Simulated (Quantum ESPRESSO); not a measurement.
## HfPbO3 (Pm-3m): the double well of a soft mode

Aim: the energy of HfPbO3 (Pm-3m) along its softest mode at Γ, fitted by an even polynomial.

Program: Quantum ESPRESSO 7.5. Level of theory: DFT LDA, scalar-relativistic, plane waves, PseudoDojo norm-conserving pseudopotentials. Results are calculated unless marked as measured.

## Step 1: The relaxed structure

The structure is cubic, space group Pm-3m (No. 221). The conventional cell has a = 4.063 Å, b = 4.063 Å, c = 4.063 Å, α = 90.00°, β = 90.00°, γ = 90.00°. Hf has 6 O at 2.03 Å nearest. Pb has 12 O at 2.87 Å nearest. Nearest to O lie 2 Hf at 2.03 Å. Farther neighbours and most contacts between anions are not listed.

Structure file:

```xyz
5
Lattice="4.0633 0.0000 0.0000 0.0000 4.0633 0.0000 0.0000 0.0000 4.0633" Properties=species:S:1:pos:R:3 pbc="T T T"
Hf    2.0317    2.0317    2.0317
Pb    0.0000    0.0000    0.0000
O     0.0000    2.0317    2.0317
O     2.0317    0.0000    2.0317
O     2.0317    2.0317    0.0000
```

This is the cell after its relaxation at this level of theory, not the database cell from which that began.

## Step 2: The unstable mode

Linear response at Γ, with the sum rule, finds imaginary modes; the lowest is taken, along z where it is degenerate, and its pattern is scaled so that the atom that moves most moves by Q. Cutoff 92 Ry, k mesh 8×8×8.

What it wrote:

```text
[banners, grids, parts of the stress and lines that vanish by symmetry left out]
Program DYNMAT v.7.5
     Reading Dynamical Matrix from file g.dyn
     ...Force constants read
     ...epsilon and Z* read
     A direction for q was not specified:TO-LO splitting will be absent

     Polarizability (A^3 units)
     multiply by 0.346719 for Clausius-Mossotti correction
        30.177199    0.000000    0.000000
         0.000000   30.177199    0.000000
[...]
IR activities are in (D/A)^2/amu units

# mode   [cm-1]    [THz]      IR
    1   -119.45   -3.5810   22.8213
    2   -119.45   -3.5810   22.8213
[...]
14    596.37   17.8786   20.3475
   15    596.37   17.8786   20.3475

Electronic dielectric permittivity tensor (relative, adimensional)
[...]
... with zone-center polar mode contributions
[...]
-0.000000   25.786844    0.000000
        -0.000000    0.000000   25.786844

=------------------------------------------------------------------------------=
   JOB DONE.
=------------------------------------------------------------------------------=
[end of the log left out, with the tail of the file of modes that dynmat.x writes under the same name]
```

The mode has the frequency 119.4i cm⁻¹ and the mass m = Σ Mᵢ uᵢ² = 56.02 u for this scaling.

```
atom      x      y       z
 Hf1  0.000  0.000  -0.126
 Pb2  0.000  0.000   0.296
  O3  0.000  0.000  -1.000
  O4  0.000  0.000  -1.000
  O5  0.000  0.000  -0.430
```

## Step 3: Energies along the mode

Single points at fixed cell, with no other coordinate relaxed.

From the run at Q = 0.049 Å; the symmetric cell has -4802.1383 eV:

What it wrote:

```text
[banners, grids, parts of the stress and lines that vanish by symmetry left out]
[banner, memory and clock lines left out]
Program PWSCF v.7.5

[...]
kinetic-energy cutoff     =      92.0000  Ry
     charge density cutoff     =     368.0000  Ry
     scf convergence threshold =      1.0E-11
[...]
Exchange-correlation= SLA  PW   NOGX NOGC
                           (   1   4   0   0   0   0   0)
[...]
8 Sym. Ops. (no inversion) found
[...]
number of k points=    75
[...]
c_bands:  1 eigenvalues not converged
[...]
End of self-consistent calculation
[...]
highest occupied, lowest unoccupied level (ev):    10.4146   12.8206
!    total energy              =    -352.95090768 Ry
[...]
convergence has been achieved in  16 iterations
[...]
atom    1 type  1   force =     0.00000000    0.00000000   -0.00233083
     atom    2 type  2   force =     0.00000000    0.00000000    0.00605906
     atom    3 type  3   force =     0.00000000    0.00000000   -0.00153089
     atom    4 type  3   force =     0.00000000    0.00000000   -0.00153089
     atom    5 type  3   force =     0.00000000    0.00000000   -0.00066644
     Total force =     0.006876     Total SCF correction =     0.000000

     XML data file, charge density, pseudopotentials, collected wavefunctions
```

The point at Q = 0.342 Å is held back.

```
Q (Å)  energy change (meV/cell)
    0                      0.00
0.049                     -3.48
0.098                    -13.31
0.147                    -27.74
0.196                    -44.05
0.244                    -58.47
0.293                    -67.62
0.342                         ?
0.391                    -51.11
 0.44                    -15.96
```

## Step 4: The fit

Least squares on E = a Q² + b Q⁴ + c Q⁶ gives a = -1452 meV/Å², b = 8237 meV/Å⁴ and c = -6005 meV/Å⁶. The minimum lies at Q = 0.314 Å, 68.9 meV a cell below the symmetric structure.

The curvature at Q = 0 is m ω² = 2a, so ω = 521.47 √(2a/m) cm⁻¹ with a in eV/Å² and m in u: 118.7i cm⁻¹, against 119.4i from linear response. At Q = 0.342 Å the fit predicts -66.79 meV.

## Step 5: The point that was held back

What it wrote:

```text
[banners, grids, parts of the stress and lines that vanish by symmetry left out]
[banner, memory and clock lines left out]
Program PWSCF v.7.5

[...]
kinetic-energy cutoff     =      92.0000  Ry
     charge density cutoff     =     368.0000  Ry
     scf convergence threshold =      1.0E-11
[...]
Exchange-correlation= SLA  PW   NOGX NOGC
                           (   1   4   0   0   0   0   0)
[...]
8 Sym. Ops. (no inversion) found
[...]
number of k points=    75
[...]
End of self-consistent calculation
[...]
highest occupied, lowest unoccupied level (ev):    10.5036   12.7342
!    total energy              =    -352.95555599 Ry
[...]
convergence has been achieved in  17 iterations
[...]
atom    1 type  1   force =     0.00000000    0.00000000   -0.03491165
     atom    2 type  2   force =     0.00000000    0.00000000    0.01788570
     atom    3 type  3   force =     0.00000000    0.00000000    0.00729066
     atom    4 type  3   force =     0.00000000    0.00000000    0.00729066
     atom    5 type  3   force =     0.00000000    0.00000000    0.00244463
     Total force =     0.040633     Total SCF correction =     0.000001

     XML data file, charge density, pseudopotentials, collected wavefunctions
```

It lies at -66.72 meV, 0.07 meV from the prediction.

## Step 6: What came out

```json
{
  "depth of the well": "68.9 meV a cell",
  "amplitude at the minimum": "0.31 Å"
}
```

**Reading.** Along this mode HfPbO3 (Pm-3m) gains 68.9 meV a cell at Q = 0.31 Å, which is 2.66 times k_BT at 300 K. The curvature of the fit and the linear response differ by 1 % in frequency. Strain and the other modes were held fixed; relaxing them can only deepen the well. A depth for one cell is no transition temperature: that needs the coupling between cells.

Wall times in the study that this comes from, which may hold more runs than are used here (LDA, HfPbO3, 5 atoms, k-mesh 8×8×8, cutoff 92 Ry), on shared hosts:

| program | run | hardware | runs | wall time |
| --- | --- | --- | --- | --- |
| Quantum ESPRESSO's pw.x | SCF | 4 MPI ranks of Arm Neoverse V1 | 10 | 53 to 90 s each |
| Quantum ESPRESSO's ph.x | phonons by linear response | 4 MPI ranks of Arm Neoverse V1 | 1 | 25 min |
| Quantum ESPRESSO's dynmat.x | zone-centre modes, IR and Raman | 1 thread of Arm Neoverse V1 | 1 | 0.46 s |

Each time is that of one step. Some steps read the files of earlier runs, which need not all be listed here.

[Host names and launcher messages were left out of these logs when they were recorded.]

[Logs are printed without paths, hosts, clocks, repeated set-up lines and the standing remarks that a program may print on its own settings, such as how far it seeks lower states.]

[Hosts, paths, dates, database ids (printed as entryN), source tags and the programs' standing remarks are cut or masked in the printed files.]
